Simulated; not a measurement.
## GaN (P6_3mc): N_i (6-fold void), q = −2

One charge state (−2) of a self-interstitial in GaN (P6_3mc), run in a cell of 72 host atoms with 1 N put in.

Calculated with an electronic-structure code; plane-wave PAW DFT, r2SCAN and HSE06; relaxation and single points of a defect supercell at fixed charge in a uniform background.

## Step 1: Set-up

The cell holds 73 atoms: 36 Ga and 37 N. Its edges and angles: a = 9.550 Å, b = 9.550 Å, c = 10.368 Å, α = 90.0°, β = 90.0°, γ = 120.0°. It derives from GaN (space group P6_3mc). Nearest the centre at fractional (0.721, 0.776, 0.344): N73 at 0.00 Å, N43 at 1.87 Å, Ga41 at 1.87 Å, N67 at 1.87 Å, Ga65 at 1.87 Å, Ga66 at 1.87 Å, N68 at 1.87 Å, N35 at 2.91 Å. The cell carries charge −2.

Coordinates:

```xyz
73
Lattice="9.5498 0.0000 0.0000 -4.7749 8.2704 0.0000 0.0000 0.0000 10.3677" Properties=species:S:1:pos:R:3 pbc="T T T"
Ga    1.5916    0.9189    2.5873
Ga    0.0000    1.8378    5.1792
N     1.5916    0.9189    4.5405
N     0.0000    1.8378    1.9486
Ga    1.5916    0.9189    7.7711
Ga    0.0000    1.8378   10.3630
N     1.5916    0.9189    9.7243
N     0.0000    1.8378    7.1324
Ga    0.0000    3.6757    2.5873
Ga   -1.5917    4.5947    5.1792
N     0.0000    3.6757    4.5405
N    -1.5917    4.5947    1.9486
Ga    0.0000    3.6757    7.7711
Ga   -1.5917    4.5947   10.3630
N     0.0000    3.6757    9.7243
N    -1.5917    4.5947    7.1324
Ga   -1.5917    6.4325    2.5873
Ga   -3.1833    7.3515    5.1792
N    -1.5917    6.4325    4.5405
N    -3.1833    7.3515    1.9486
Ga   -1.5917    6.4325    7.7711
Ga   -3.1833    7.3515   10.3630
N    -1.5917    6.4325    9.7243
N    -3.1833    7.3515    7.1324
Ga    4.7750    0.9189    2.5873
Ga    3.1832    1.8378    5.1792
N     4.7750    0.9189    4.5405
N     3.1832    1.8378    1.9486
Ga    4.7750    0.9189    7.7711
Ga    3.1832    1.8378   10.3630
N     4.7750    0.9189    9.7243
N     3.1832    1.8378    7.1324
Ga    3.1833    3.6757    2.5873
Ga    1.5916    4.5947    5.1792
N     3.1833    3.6757    4.5405
N     1.5916    4.5947    1.9486
Ga    3.1833    3.6757    7.7711
Ga    1.5916    4.5947   10.3630
N     3.1833    3.6757    9.7243
N     1.5916    4.5947    7.1324
Ga    1.5917    6.4325    2.5873
Ga    0.0000    7.3515    5.1792
N     1.5917    6.4325    4.5405
N     0.0000    7.3515    1.9486
Ga    1.5917    6.4325    7.7711
Ga    0.0000    7.3515   10.3630
N     1.5917    6.4325    9.7243
N     0.0000    7.3515    7.1324
Ga    7.9582    0.9189    2.5873
Ga    6.3666    1.8378    5.1792
N     7.9582    0.9189    4.5405
N     6.3666    1.8378    1.9486
Ga    7.9582    0.9189    7.7711
Ga    6.3666    1.8378   10.3630
N     7.9582    0.9189    9.7243
N     6.3666    1.8378    7.1324
Ga    6.3666    3.6757    2.5873
Ga    4.7749    4.5947    5.1792
N     6.3666    3.6757    4.5405
N     4.7749    4.5947    1.9486
Ga    6.3666    3.6757    7.7711
Ga    4.7749    4.5947   10.3630
N     6.3666    3.6757    9.7243
N     4.7749    4.5947    7.1324
Ga    4.7749    6.4325    2.5873
Ga    3.1833    7.3515    5.1792
N     4.7749    6.4325    4.5405
N     3.1833    7.3515    1.9486
Ga    4.7749    6.4325    7.7711
Ga    3.1833    7.3515   10.3630
N     4.7749    6.4325    9.7243
N     3.1833    7.3515    7.1324
N     3.1833    6.4138    3.5639
```

Known beforehand: the electronic dielectric constant, (5.83, 5.83, 6.02), and the static one, (10.10, 10.10, 11.19), computed on the host (DFPT, PBEsol).

The cell's shortest repeat is 9.5 Å.

Spin is on, and the cell's moment is fixed at 1 μB.

## Step 2: Geometry, r2SCAN

Random displacements of about 0.05 Å break the site symmetry at the start, so that the relaxation can reach a distorted minimum if there is one. Forces are taken at one point at (¼, ¼, ¼). The cell holds 2 electrons more than the neutral one, with a uniform background that keeps it neutral on the whole. The electron count is odd, so at least one spin is unpaired; this run locks the moment at 1 μB.

qm2_M1.relax/input.yaml reads:

```yaml
crystal:
  lattice:
    - [3.18327261, 0.0, 0.0]
    - [-1.5916363, 2.75679494, 0.0]
    - [0.0, 0.0, 5.18383173]
  atoms:
    - { symbol: Ga, position: [0.666667, 0.333333, 0.499106] }
    - { symbol: Ga, position: [0.333333, 0.666667, 0.999106] }
    - { symbol: "N", position: [0.666667, 0.333333, 0.875894] }
    - { symbol: "N", position: [0.333333, 0.666667, 0.375894] }
  supercell: [3, 3, 2]
  defects:
    - { interstitial: { symbol: "N", position: [0.72109, 0.775513, 0.34375] } }
total_charge: -2
basis:
  ecutwfc: 500
  xc_grid: 2
hamiltonian:
  xc: r2scan
  pseudopotentials: { kind: paw, paw: { folder: soft_1 } }
kpoints:
  mp_grid: { grid: [1, 1, 1], shift: [0.25, 0.25, 0.25] }
magnetization:
  spin_polarized: true
  initial_magnetization: 1
  spin_locking: { lock_magnetization: hard }
scf:
  occupations: { method: fixed }
  max_iter: 100
output:
  forces: true
  charged_corrections:
    epsilon: [5.83, 5.83, 6.02]
    static_epsilon: [10.1, 10.1, 11.19]
    defect_position: [0.72109, 0.775513, 0.34375]
relax:
  f_tol: 0.02
  max_steps: 60
  random_displacement: { amplitude: 0.05, seed: 4261 }
checkpoint:
  write: "../qm2_M1.relax.run"
  compress: false
  write_wavefunctions: true
  write_every: 100000
```

The run is started by

```bash
$ dft run input.yaml --threads 32 --pin off --max-ram 84787MiB --backend cuda --events-out ev --progress --plain --runs-dir out --max-vram 78GiB
```

Numbers of over 12 decimals in the logs are rounded to 6 here.

Log:

```text
[... repeated set-up lines and file paths are left out, and long positions are rounded to six places ...]
Warning: This run holds its total moment fixed (magnetization.spin_locking.lock_magnetization: hard) and mixes its density by anderson or broyden (scf.mixing.algorithm, typed or taken by auto). [...]
Engine: dft, aarch64-unknown-linux-gnu
Pseudopotentials: kind: paw
Pseudopotential: Ga, paw, valence charge 13, recommended cutoff 500 eV (meta_gga), soft_1/Ga.paw
Pseudopotential: N, paw, valence charge 5, recommended cutoff 500 eV (meta_gga), soft_1/N.paw
Functional definition: r2SCAN
  parameter k0 = 0.174
  parameter k1 = 0.065
  parameter a1 = 4.9479
  exchange = r2scan_x(k0 = k0, k1 = k1, a1 = a1)
  correlation = r2scan_c
[...]
Crystal: 73 atoms, lattice volume = 818.845 Å³
Basis set: ecut = 500 eV, 20899 PW (Γ), exchange–correlation on 144×144×160 points (8 copies of the dense FFT grid, shifted against one another)
Bands: 401, of which v1, the nominal top of the filled ones, is band 328 counted from 1 (327 counted from 0)
Symmetry: 1 space group operations
k-points: 1
Non-local potential: Ga, projectors of the file, l = 0: 2, l = 1: 2, l = 2: 3, l = 3: 1
Non-local potential: N, projectors of the file, l = 0: 2, l = 1: 2, l = 2: 1
PAW form: soft (Blöchl's): semilocal exchange-correlation on the pseudo side does not see the compensation charge
PAW frozen core: Ga, regenerated for the run's functional (the file was generated under x = pbe(κ = 0.804, μ = 0.219515), c = pbe(β = 0.066725))
PAW frozen core: N, regenerated for the run's functional (the file was generated under x = pbe(κ = 0.804, μ = 0.219515), c = pbe(β = 0.066725))
PAW one-centre angular grid: Ga, 590 points (default); XC on 160 Gauss nodes
PAW one-centre angular grid: N, 302 points (default); XC on 160 Gauss nodes
Initial density: superposition of atomic densities (chi_scale 0.1, normalization cell, long waves kept (reshape's long-wave potential 0.25 eV rms))
Starting moments: Σ|m| = 1 μB on 73 of 73 sites
Initial wavefunctions: pseudopotential atomic-orbital guess
[...]
Functional: x = r2scan, c = r2scan; τ floored in thin density (d = 2e-4 eV/Å³)
SCF iter   1: F=—  HF=-150712.065191 eV  |Δ(HF+E_count)|=         —  Δρ=5.51e-2 (↑5.36e-2 ↓5.51e-2)  dr2=8.33e1  dr2_τ=2.67e0  dr2_m=2.51e-2  M=1.000 μB ∫|m|=1.033 μB  Hψ=2136
preconditioner: auto → Resta (q_TF=auto, 2.629 Å⁻¹)  ε∞=4.6  [insulator: Δε(μ)=0.254 eV  Ē_g=17.610 eV  n_scr=236 (ndim 8)  ℏωp=33.2 eV  f_vac=0.000  ε∞_Penn≈4.6]
spin=Collinear: Resta preconditioning applied to the charge; magnetization (m = ρ↑ − ρ↓) channel mixes plain (no charge-response kernel on spin).
SCF iter   2: F=—  HF=-150699.955003 eV  |Δ(HF+E_count)|=    1.21e1  Δρ=3.49e-2 (↑3.49e-2 ↓3.45e-2)  dr2=2.96e1  dr2_τ=1.29e-1  dr2_m=1.08e-2  M=1.000 μB ∫|m|=1.107 μB  Hψ=1502  κ⁻¹=1.0e0(r=1)
[...]
SCF iter  16: F=-150698.702925 eV  HF=-150698.702925 eV  |Δ(HF+E_count)|=   3.56e-6  Δρ=6.80e-6 (↑6.80e-6 ↓6.69e-6)  dr2=8.04e-7  dr2_τ=3.42e-9  dr2_m=1.57e-8  M=1.000 μB ∫|m|=1.948 μB  Hψ=2121
SCF 1 converged in 16 iterations: F = -150698.702925 eV  dr2 = 8.04e-7
  greatest PAW one-centre occupation: 0.996 electrons in one spin orbital (limit 2), on the Ga atom at site 65 (counted from 0), in its partial waves of l = 2
relax step   1: F+E_penalty+E_count = -150698.70292464 eV  Δ(F+E_penalty+E_count) = +0.000e0 eV  max|allowed force component| = 5.924e0 eV/Å  Δτ_max = 0.0000 Å  (16 SCF iters, dr2 threshold 1.00e-5 eV, accepted)
[... the SCF cycles and remarks between the steps are left out from here to the last step ...]
relax step   2: F+E_penalty+E_count = -150703.35150126 eV  Δ(F+E_penalty+E_count) = -4.649e0 eV  max|allowed force component| = 4.331e0 eV/Å  Δτ_max = 0.1801 Å  (9 SCF iters, dr2 threshold 1.00e-4 eV, accepted)
relax step   3: F+E_penalty+E_count = -150705.68180547 eV  Δ(F+E_penalty+E_count) = -2.330e0 eV  max|allowed force component| = 1.339e0 eV/Å  Δτ_max = 0.1948 Å  (8 SCF iters, dr2 threshold 1.00e-4 eV, accepted)
relax step   4: F+E_penalty+E_count = -150706.07031604 eV  Δ(F+E_penalty+E_count) = -3.885e-1 eV  max|allowed force component| = 7.876e-1 eV/Å  Δτ_max = 0.2000 Å  (7 SCF iters, dr2 threshold 1.00e-4 eV, accepted)
relax step   5: F+E_penalty+E_count = -150706.21093327 eV  Δ(F+E_penalty+E_count) = -1.406e-1 eV  max|allowed force component| = 8.714e-1 eV/Å  Δτ_max = 0.2000 Å  (8 SCF iters, dr2 threshold 5.92e-5 eV, accepted)
relax step   6: F+E_penalty+E_count = -150706.24435758 eV  Δ(F+E_penalty+E_count) = -3.342e-2 eV  max|allowed force component| = 2.677e-1 eV/Å  Δτ_max = 0.0629 Å  (6 SCF iters, dr2 threshold 1.00e-4 eV, accepted)
relax step   7: F+E_penalty+E_count = -150706.26983175 eV  Δ(F+E_penalty+E_count) = -2.547e-2 eV  max|allowed force component| = 1.985e-1 eV/Å  Δτ_max = 0.2000 Å  (10 SCF iters, dr2 threshold 6.76e-6 eV, accepted)
relax step   8: F+E_penalty+E_count = -150706.28485137 eV  Δ(F+E_penalty+E_count) = -1.502e-2 eV  max|allowed force component| = 1.937e-1 eV/Å  Δτ_max = 0.0585 Å  (8 SCF iters, dr2 threshold 3.72e-6 eV, accepted)
relax step   9: F+E_penalty+E_count = -150706.29053929 eV  Δ(F+E_penalty+E_count) = -5.688e-3 eV  max|allowed force component| = 3.421e-2 eV/Å  Δτ_max = 0.0172 Å  (7 SCF iters, dr2 threshold 2.06e-5 eV, accepted)
relax step  10: F+E_penalty+E_count = -150706.28977269 eV  Δ(F+E_penalty+E_count) = +7.666e-4 eV  max|allowed force component| = 5.223e-2 eV/Å  Δτ_max = 0.0122 Å  (9 SCF iters, rejected (line search))
relax step  11: F+E_penalty+E_count = -150706.29094969 eV  Δ(F+E_penalty+E_count) = -4.104e-4 eV  max|allowed force component| = 1.912e-2 eV/Å  Δτ_max = 0.0049 Å  (8 SCF iters, accepted)
relax step  12: F+E_penalty+E_count = -150706.28502596 eV  Δ(F+E_penalty+E_count) = +5.924e-3 eV  max|allowed force component| = 1.723e-1 eV/Å  Δτ_max = 0.0469 Å  (10 SCF iters, rejected (line search))
[...]
relax step  13: F+E_penalty+E_count = -150706.29098519 eV  Δ(F+E_penalty+E_count) = -3.551e-5 eV  max|allowed force component| = 6.381e-3 eV/Å  Δτ_max = 0.0038 Å  (10 SCF iters, accepted)
[...]
iter 1 solved again at ethr=8.61e-12 eV; its pass at ethr=3.10e-3 eV (dr2=5.64e-8 eV) is discarded
SCF iter   1: F=—  HF=-150706.290985 eV  |Δ(HF+E_count)|=         —  Δρ=1.65e-6 (↑1.58e-6 ↓1.65e-6)  dr2=5.50e-8  dr2_τ=4.92e-10  dr2_m=1.12e-9  M=1.000 μB ∫|m|=1.199 μB  Hψ=2885
[...]
SCF iter   2: F=-150706.290985 eV  HF=-150706.290985 eV  |Δ(HF+E_count)|=   1.36e-8  Δρ=1.29e-6 (↑1.18e-6 ↓1.29e-6)  dr2=3.26e-8  dr2_τ=2.14e-10  dr2_m=1.93e-10  M=1.000 μB ∫|m|=1.199 μB  Hψ=1579
SCF 14 converged in 2 iterations: F = -150706.290985 eV  dr2 = 3.26e-8
[...]
NSCF: frozen V_eff on 1 k-points
the band table was solved once a step of the walk had ended and its energy, with any forces and stress, was formed, with the checks that follow a solve (2865 applications of the Hamiltonian). They found nothing against the state; [...]
SCF converged after 2 iterations
Stability not checked: this state was not tested for a lower state beside it, because the mixer in use, unlike msr1, does not test its closes by its own steps (another_mixer; see scf.mixing.algorithm and scf.lower_state_search)
Magnetization: 1.0000 μB (328.0000 up, 327.0000 down)
Absolute magnetization: 1.2007 μB (∫|ρ↑−ρ↓|, with the PAW one-centre terms)
Spin contamination: 0.0068 ħ² per cell (⟨S²⟩ above its minimum at these occupations)
Per-site moments (μB) at R_I (Å): [(-8.977226357318856e-5, 0.803314), (-6.834333649472035e-5, 0.798214), (0.0081844, 0.797716), [... 6 left out ...]
Free energy (F): -150706.290985 eV
Harris-Foulkes:  -150706.290985 eV  (|F-HF|=1.46e-8)
Internal energy: -150706.290985 eV  (E = F + TS)
E sigma→0 (E₀):  -150706.290985 eV
Fermi energy:    11.108828 (↑ 10.862155, ↓ 11.108828) eV
--- Per-component energies (eV) ---
  E_band       = -444.797967
  E_kinetic    = 8832.890500
  E_local      = -51018.319270  (includes V_loc(G=0)·N_el)
  E_nonlocal   = -1866.327567
  E_hartree    = 32394.947589
  E_xc         = -4256.142343
  E_vxc        = -5161.381794  (∫ρ·V_xc dr)
  E_paw        = -77225.651191  (= ΣΔE_a)
  E_vpaw       = -16302.948328  (= ΣTr[D̂ρ^β])
  E_aug_tail   = 0.001018  (compensation charges beyond the density's cutoff)
  E_vtau       = 281.392215  (kinetic-family band-sum trace: ∫τ·v_τ [+ j·A + Jᵃ·Aᵃ] dr)
  E_ewald      = -57543.085470
  E_core_change = -24.604250  (= ΣΔE_core)
  E_smearing   = -0.000000  (= −TS)
  E_closure    = -0.000000  (closes the sum)
  E_deformation_potential = -36.454466  (in the stress; not in F)
  Σ components = -150706.290985   (vs F -150706.290985, Δ=0.00e0)
--- Forces (eV/Å), atoms counted from 1 ---
  atom   1  Ga    -0.00181083     0.00054312     0.00083884
  atom   2  Ga     0.00216536    -0.00037930    -0.00180630
  [... 4 atoms left out ...]
  [... 67 more lines of this table ...]
  max |Σ_I F_I| component: 3.81e-3 eV/Å
--- Charged-cell corrections in eV (Makov–Payne, q = -2.000 e, ε = [10.100, 10.100, 11.190]) ---
  F (periodic)     = -150706.290985  (uncorrected; the corrections below are reported, never added to it)
  E_corr1          = +0.839508  (monopole, q²α_M/2ε̄L, of the cell on which ε is isotropic)
  F Makov-Payne    = -150705.451477  (F + E_corr1; no measured alignment; for a localised charge, not one spread in a band: unchecked)
  no potential alignment in this run, which stands beside a crystal: run the host's input off dft write-host-input, and read the two finished runs by dft place-levels (neither reads a slab, a wire or a sheet, whose cell leaves a vacuum)
--- Band table (eV) ---
  k-point 0 ↑: bands = ["-7.1508", "-6.9436", "-6.9322", "-6.8279", "-6.6765", "-6.6653", "-6.5316", "-6.5103", "-6.4945", "-6.4335", [... rest cut ...]
  k-point 0 ↓: bands = ["-7.1291", "-6.9372", "-6.8684", "-6.8096", "-6.6632", "-6.5920", "-6.5232", "-6.5032", "-6.4915", "-6.4240", [... rest cut ...]
--- Relaxed structure (13 steps of the walk, 11 accepted, 0 SCFs on fresh bases) ---
  F+E_penalty+E_count = -150706.29098519 eV   max|allowed force component| = 6.381e-3 eV/Å
  atoms:
    - { symbol: Ga, position: [0.223179, 0.111873, 0.250355] }
    - { symbol: Ga, position: [0.111923, 0.223285, 0.497134] }
    [... 4 atoms left out ...]
  [... 67 more lines of this table ...]
```

The job ended after 14 s (1 × NVIDIA GB200 with 32 threads of Arm Neoverse V2, shared host; peak memory 2.4 GiB).

Relaxation path:

| step | energy less that of the first step (eV) | largest force component (eV/Å) |
| --- | --- | --- |
| 1 | 0.0000 | 5.9239 |
| 2 | -4.6486 | 4.3310 |
| 3 | -6.9789 | 1.3385 |
| 4 | -7.3674 | 0.7876 |
| 5 | -7.5080 | 0.8714 |
| 6 | -7.5414 | 0.2677 |
| 7 | -7.5669 | 0.1985 |
| 8 | -7.5819 | 0.1937 |
| 9 | -7.5876 | 0.0342 |
| 10 | -7.5868 | 0.0522 |
| 11 | -7.5880 | 0.0191 |
| 12 | -7.5821 | 0.1723 |
| 13 | -7.5881 | 0.0064 |

Relaxation steps 10, 12 were tried and not accepted.

The atoms that moved most (Å, from the sites as typed, ahead of the random displacement, the mean shift of all atoms taken out):

| atom | dx | dy | dz | length |
| --- | --- | --- | --- | --- |
| N73 | -0.005 | -0.886 | -0.250 | 0.920 |
| N43 | -0.132 | 0.090 | 0.158 | 0.225 |
| N60 | 0.128 | -0.064 | -0.153 | 0.209 |
| N67 | 0.109 | 0.072 | 0.160 | 0.207 |
| N68 | -0.001 | 0.139 | -0.150 | 0.204 |
| N35 | 0.002 | -0.112 | 0.161 | 0.196 |
| N36 | -0.111 | -0.049 | -0.150 | 0.193 |
| Ga42 | -0.064 | 0.050 | 0.077 | 0.112 |

The largest force component ends at 0.0064 eV/Å, within the tolerance of 0.02 eV/Å. The energy fell by 7.59 eV, counted from the randomly displaced start.

Neighbours of N73 at the end:

| atom | distance (Å) |
| --- | --- |
| Ga33 | 1.882 |
| Ga65 | 1.882 |
| Ga41 | 1.886 |
| N35 | 2.405 |
| N67 | 2.406 |
| N43 | 2.421 |
| N68 | 2.478 |
| N36 | 2.479 |
| N60 | 2.504 |

(Continued in part 2 of 2.)

[Logs are printed without paths, hosts, clocks, repeated set-up lines and the standing remarks that a program may print on its own settings, such as how far it seeks lower states.]

[Hosts, paths, dates, database ids (printed as entryN), source tags and the programs' standing remarks are cut or masked in the printed files.]

[A defect's name tells the site on which it was built; relaxed atoms can leave that site.]

[For some hosts the program warned that the k-mesh of the response run may be too coarse for force constants and the static dielectric constant; such warnings are not shown here.]
